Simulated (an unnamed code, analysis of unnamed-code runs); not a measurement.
**V_Re-H in monolayer ReSe2: energy, spin and levels**

Question: what does V_Re-H cost in monolayer ReSe2, which spin state does it take, and where do its states lie against the vacuum level? Model: a cell of 48 host atoms with 1 Re taken out and 1 H put in, with vacuum above and below.

Calculated with the unnamed code; plane-wave PAW DFT, PBEsol and LDA; supercells relaxed in a periodic cell with vacuum, the primitive cell and the final single points with the Coulomb interaction cut along the normal.

### Step 1. Set-up

The cell holds 48 atoms: 15 Re, 32 Se and 1 H. Cell: a = 13.508 Å, b = 13.127 Å, c = 34.000 Å, α = 90.0°, β = 90.0°, γ = 119.7°. It derives from ReSe2 (ReSe2 monolayer (from P-1)), repeated 2×2×1. Vacuum lies along c. Nearest the centre at fractional (0.304, 0.528, 0.499): H48 at 0.85 Å, Se6 at 2.45 Å, Se20 at 2.47 Å, Se23 at 2.49 Å, Se21 at 2.53 Å, Se8 at 2.54 Å, Se5 at 2.56 Å, Re2 at 2.89 Å.

As a file:

```xyz
48
Lattice="13.5075 -0.0496 0.0000 -6.4668 11.4240 0.0000 0.0000 0.0000 34.0000" Properties=species:S:1:pos:R:3
Re    0.0736    0.0152   17.0210
Re    2.0436    3.4665   16.9790
Re    4.8550    3.1479   17.0647
Re    4.0160    0.3090   16.9353
Se   -1.2419    5.0613   15.5787
Se    0.1258    4.1324   18.4213
Se    3.4753    4.0854   18.8832
Se    2.1623    5.0835   15.1168
Se    5.4106    1.2785   18.6708
Se    3.4604    2.1784   15.3292
Se    0.1206    2.2453   15.7579
Se    1.9967    1.2364   18.2421
Re   -3.1598    5.7272   17.0210
Re   -1.1898    9.1785   16.9790
Re    1.6216    8.8599   17.0647
Se   -4.4753   10.7733   15.5787
Se   -3.1077    9.8444   18.4213
Se    0.2419    9.7974   18.8832
Se   -1.0711   10.7955   15.1168
Se    2.1772    6.9905   18.6708
Se    0.2270    7.8904   15.3292
Se   -3.1128    7.9573   15.7579
Se   -1.2367    6.9484   18.2421
Re    6.8274   -0.0096   17.0210
Re    8.7974    3.4417   16.9790
Re   11.6088    3.1231   17.0647
Re   10.7697    0.2842   16.9353
Se    5.5118    5.0365   15.5787
Se    6.8795    4.1076   18.4213
Se   10.2291    4.0606   18.8832
Se    8.9160    5.0587   15.1168
Se   12.1644    1.2537   18.6708
Se   10.2141    2.1536   15.3292
Se    6.8743    2.2205   15.7579
Se    8.7504    1.2116   18.2421
Re    3.5939    5.7024   17.0210
Re    5.5640    9.1537   16.9790
Re    8.3754    8.8351   17.0647
Re    7.5363    5.9962   16.9353
Se    2.2784   10.7485   15.5787
Se    3.6461    9.8196   18.4213
Se    6.9956    9.7726   18.8832
Se    5.6826   10.7707   15.1168
Se    8.9310    6.9657   18.6708
Se    6.9807    7.8656   15.3292
Se    3.6409    7.9325   15.7579
Se    5.5170    6.9236   18.2421
H     1.1501    5.6810   16.3385
```

The cell's shortest repeat is 13.1 Å.

### Step 2. The perfect sheet

One layer is cut from the bulk crystal and relaxed, atoms and in-plane cell, with the Coulomb interaction cut along the normal so that the layer doesn't feel its images.

Contents of cell/input.yaml:

```yaml
crystal:
  lattice:
    - [6.7196, 0.0, 0.0]
    - [-3.195833, 5.782084, 0.0]
    - [0.0, 0.0, 27.551718]
  atoms:
    - { symbol: Re, position: [0.0, 0.0, 0.5014607] }
    - { symbol: Re, position: [0.6065754, 0.6121727, 0.4985393] }
    - { symbol: Re, position: [0.9994226, 0.5566177, 0.5013216] }
    - { symbol: Re, position: [0.6071528, 0.055555, 0.4986784] }
    - { symbol: Se, position: [0.2238862, 0.892599, 0.4515657] }
    - { symbol: Se, position: [0.3826892, 0.7195737, 0.5484343] }
    - { symbol: Se, position: [0.8866289, 0.7179867, 0.56427] }
    - { symbol: Se, position: [0.7199465, 0.894186, 0.43573] }
    - { symbol: Se, position: [0.8844654, 0.2221964, 0.5644555] }
    - { symbol: Se, position: [0.72211, 0.3899763, 0.4355445] }
    - { symbol: Se, position: [0.2238862, 0.392599, 0.4515657] }
    - { symbol: Se, position: [0.3826892, 0.2195737, 0.5484343] }
  periodic: [true, true, false]
basis:
  ecutwfc: 420
  xc_grid: 2
hamiltonian:
  xc: pbesol
  pseudopotentials: { kind: paw, paw: { folder: soft_1 }, xc_functional: pbe }
kpoints:
  mp_grid: { grid: [6, 6, 1] }
scf:
  occupations: { method: fermi_dirac, width: 0.02 }
  max_iter: 80
relax:
  f_tol: 0.005
  max_steps: 60
  cell: {}
output:
  forces: true
checkpoint:
  write: "../cell.run"
  compress: false
  write_wavefunctions: false
  write_every: 100000
```

Started as:

```sh
> dft run input.yaml --threads 32 --pin off --max-ram 84787MiB --backend cuda --events-out ev --progress --plain --runs-dir out --max-vram 78GiB
```

Numbers of over 12 decimals in the logs are rounded to 6 here.

Log:

```text
Warning: crystal.periodic: the lattice vector that does not repeat stood 0.000° off the slab's normal, 27.552 Å along it as the deck builds it. The run solves the slab on a vector along the normal, 30 [...]
crystal.periodic: the lattice vector that does not repeat stood 0.000° off the slab's normal, 27.552 Å along it as the deck builds it. The run solves the slab on a vector along the normal, 30.903 Å lo [...]
Engine: dft, aarch64-unknown-linux-gnu
[...]
SCF 1 converged in 11 iterations: F = -86350.926560 eV  dr2 = 5.71e-8
[...]
relax step   2: F+E_penalty+E_count = -86352.01584290 eV  Δ(F+E_penalty+E_count) = -1.089e0 eV  max|allowed force component| = 8.354e-1 eV/Å  Δτ_max = 0.1946 Å  P = -0.257 N/m  Ω = 1191.074 Å³  energy [...]
[...]
SCF 4 converged in 14 iterations: F = -86352.107310 eV  dr2 = 8.10e-12
[...]
SCF 7 converged in 6 iterations: F = -86352.114625 eV  dr2 = 7.93e-9
[...]
relax step   8: F+E_penalty+E_count = -86352.11411637 eV  Δ(F+E_penalty+E_count) = +5.086e-4 eV  max|allowed force component| = 4.861e-3 eV/Å  Δτ_max = 0.0000 Å  P = -0.002 N/m  Ω = 1189.698 Å³  fix = [...]
[...]
--- Relaxed structure (7 steps of the walk, 6 accepted, 1 SCFs on fresh bases) ---
[...]
```

Elapsed: 10 s, on 1 × NVIDIA GB200 with 32 threads of Arm Neoverse V2, shared host; peak memory 1.3 GiB.

The in-plane vectors went from 6.720 and 6.607 Å, as in the bulk, to 6.754 and 6.564 Å; the layer is 3.77 Å thick between its outer atoms.

### Step 3. Does the sheet stay flat and symmetric?

The defect-free supercell is relaxed from atoms displaced by 0.08 Å at random. A buckling or a charge-density wave of the sheet itself would otherwise be counted to the defect.

Contents of pristine.relax/input.yaml:

```yaml
crystal:
  lattice:
    - [13.5075004373, -0.0496066982, 0.0]
    - [-6.4668351898, 11.4240146966, 0.0]
    - [0.0, 0.0, 16.0]
  atoms:
    - { symbol: Re, position: [0.0060989487, 0.0013579216, 0.5013115703] }
    - { symbol: Re, position: [0.2971887513, 0.3047284284, 0.4986884297] }
    - { symbol: Re, position: [0.4923804122, 0.2776915722, 0.5040429623] }
    - { symbol: Re, position: [0.3109072878, 0.0283947778, 0.4959570377] }
[... 38 atom lines left out ...]
    - { symbol: Se, position: [0.9293918672, 0.8594801534, 0.6176982995] }
    - { symbol: Se, position: [0.8738958328, 0.9466061966, 0.3823017005] }
    - { symbol: Se, position: [0.955089361, 0.6138874673, 0.6044221139] }
    - { symbol: Se, position: [0.848198339, 0.6921988827, 0.3955778861] }
    - { symbol: Se, position: [0.6032368154, 0.6969883575, 0.4223673567] }
    - { symbol: Se, position: [0.7000508846, 0.6090979925, 0.5776326433] }
basis:
  ecutwfc: 420
  xc_grid: 2
hamiltonian:
  xc: pbesol
  pseudopotentials: { kind: paw, paw: { folder: soft_1 }, xc_functional: pbe }
kpoints:
  mp_grid: { grid: [2, 2, 1] }
scf:
  occupations: { method: fermi_dirac, width: 0.01 }
  max_iter: 80
output:
  forces: true
relax:
  f_tol: 0.015
  max_steps: 100
  random_displacement: { amplitude: 0.08, seed: 4760 }
```

Log:

```text
[...]
Crystal: 48 atoms, lattice volume = 2463.825 Å³
Basis set: ecut = 420 eV, 48131 PW (Γ), exchange–correlation on 192×180×216 points (8 copies of the dense FFT grid, shifted against one another)
Bands: 452, of which v1, the nominal top of the filled ones, is band 376 counted from 1 (375 counted from 0)
[...]
k-points: 4
[...]
SCF iter   2: F=—  HF=-345407.219765 eV  |F-HF|=—  |Δ(HF+E_count)|=   2.35e-1  Δρ=5.51e-3  dr2=1.12e0  ethr=2.15e-4  ⟨swp⟩=3.8  Hψ=2084  notcnv=0  defer=281
[...]
SCF iter   9: F=-345407.078347 eV  HF=-345407.078351 eV  |F-HF|=4.48e-6  |Δ(HF+E_count)|=   1.13e-5  Δρ=2.97e-5  dr2=3.33e-5  ethr=1.33e-8  ⟨swp⟩=3.0  Hψ=5523  notcnv=0
SCF 2 converged in 9 iterations: F = -345407.078347 eV  dr2 = 3.33e-5
[...]
SCF 5 converged in 7 iterations: F = -345408.454298 eV  dr2 = 5.03e-8
relax step   5: F+E_penalty+E_count = -345408.45429835 eV  Δ(F+E_penalty+E_count) = -3.692e-4 eV  max|allowed force component| = 1.178e-3 eV/Å  Δτ_max = 0.0031 Å  (7 SCF iters, accepted)
SCF converged after 7 iterations
[...]
--- Relaxed structure (5 steps of the walk, 5 accepted, 0 SCFs on fresh bases) ---
[...]
```

Elapsed: 7.1 s, on 1 × NVIDIA GB200 with 32 threads; peak memory 1.6 GiB.

At a 2×2×1 Γ-centred mesh the symmetric supercell lies within 1 meV an atom of the primitive cell's dense mesh.

It returns to the energy of the symmetric cell, so the symmetric sheet is kept as the host.

### Step 4. Band edges against the vacuum level

With the interaction cut along the normal, the potential far from the sheet is the zero of energy, so band edges and defect states of different cells share one scale, as long as a cell has no dipole along the normal.

Contents of host/input.yaml:

```yaml
crystal:
  lattice:
    - [6.7537502187, -0.0248033491, 0.0]
    - [-3.2334175949, 5.7120073483, 0.0]
    - [0.0, 0.0, 34.0]
  atoms:
    - { symbol: Re, position: [0.0121978974, 0.0027158432, 0.5006172096] }
    - { symbol: Re, position: [0.5943775026, 0.6094568568, 0.4993827904] }
    - { symbol: Re, position: [0.9847608244, 0.5553831443, 0.5019025705] }
    - { symbol: Re, position: [0.6218145756, 0.0567895557, 0.4980974295] }
    - { symbol: Se, position: [0.2408311998, 0.8871237696, 0.4581967153] }
    - { symbol: Se, position: [0.3657442002, 0.7250489304, 0.5418032847] }
    - { symbol: Se, position: [0.8587837344, 0.7189603067, 0.5553874351] }
    - { symbol: Se, position: [0.7477916656, 0.8932123933, 0.4446125649] }
    - { symbol: Se, position: [0.910178722, 0.2277749347, 0.5491398183] }
    - { symbol: Se, position: [0.696396678, 0.3843977653, 0.4508601817] }
    - { symbol: Se, position: [0.2064736309, 0.3939767151, 0.4634669914] }
    - { symbol: Se, position: [0.4001017691, 0.2181959849, 0.5365330086] }
  periodic: [true, true, false]
basis:
  ecutwfc: 420
  xc_grid: 2
hamiltonian:
  xc: pbesol
  pseudopotentials: { kind: paw, paw: { folder: soft_1 }, xc_functional: pbe }
kpoints:
  mp_grid: { grid: [4, 4, 1] }
  band_path: { path: [VBM, CBM], npoints: 1 }
scf:
  occupations: { method: fixed }
  max_iter: 80
output:
  forces: true
  eigenvalues: true
  write_potential: true
  volumetric_format: npy
```

Log:

```text
[...]
Crystal: 12 atoms, lattice volume = 1308.907 Å³
Basis set: ecut = 420 eV, 25509 PW (Γ), exchange–correlation on 96×90×480 points (8 copies of the dense FFT grid, shifted against one another)
Bands: 113, of which v1, the nominal top of the filled ones, is band 94 counted from 1 (93 counted from 0)
[...]
k-points: 10 of 16
[...]
SCF iter   2: F=—  HF=-86352.759964 eV  |F-HF|=—  |Δ(HF+E_count)|=    1.01e0  Δρ=1.29e-2  dr2=4.08e0  ethr=3.10e-3  ⟨swp⟩=4.0  Hψ=2153  notcnv=0  defer=160
[...]
SCF iter  10: F=—  HF=-86352.113568 eV  |F-HF|=—  |Δ(HF+E_count)|=   3.55e-7  Δρ=3.17e-6  dr2=2.07e-7  ethr=6.13e-10  ⟨swp⟩=4.0  Hψ=2621  notcnv=0  defer=162
SCF iter  11: F=-86352.113568 eV  HF=-86352.113568 eV  |F-HF|=1.62e-8  |Δ(HF+E_count)|=   1.82e-7  Δρ=1.10e-6  dr2=3.37e-8  ethr=5.32e-11  ⟨swp⟩=37.3  Hψ=15231  notcnv=0
SCF 1 converged in 11 iterations: F = -86352.113568 eV  dr2 = 3.37e-8
[...]
SCF converged after 11 iterations
Free energy (F): -86352.113568 eV
[...]
Fermi energy:    -5.143427 eV
[...]
--- Forces (eV/Å), atoms counted from 1 ---
[...]
--- Band table (eV; the first three rows and the last of 10) ---
[...]
```

Wall time 7.3 s (1 × NVIDIA GB200 with 32 threads); peak memory 2 GiB; 45 s of CPU time.

No search for the edges ended, so they are those of this mesh alone, and the true gap can be smaller. The valence top lies 5.14 eV and the conduction bottom 3.84 eV below the vacuum level: a gap of 1.30 eV.

(Continued in part 2 of 2.)

[Logs are printed without paths, hosts, clocks, repeated set-up lines and the standing remarks that a program may print on its own settings, such as how far it seeks lower states.]

[Hosts, paths, dates, database ids (printed as entryN), source tags and the programs' standing remarks are cut or masked in the printed files.]

[Maps of the electrostatic potential energy from the unnamed code leave out the sawtooth potential of an applied field or a dipole correction, so their vacuum need not be flat.]
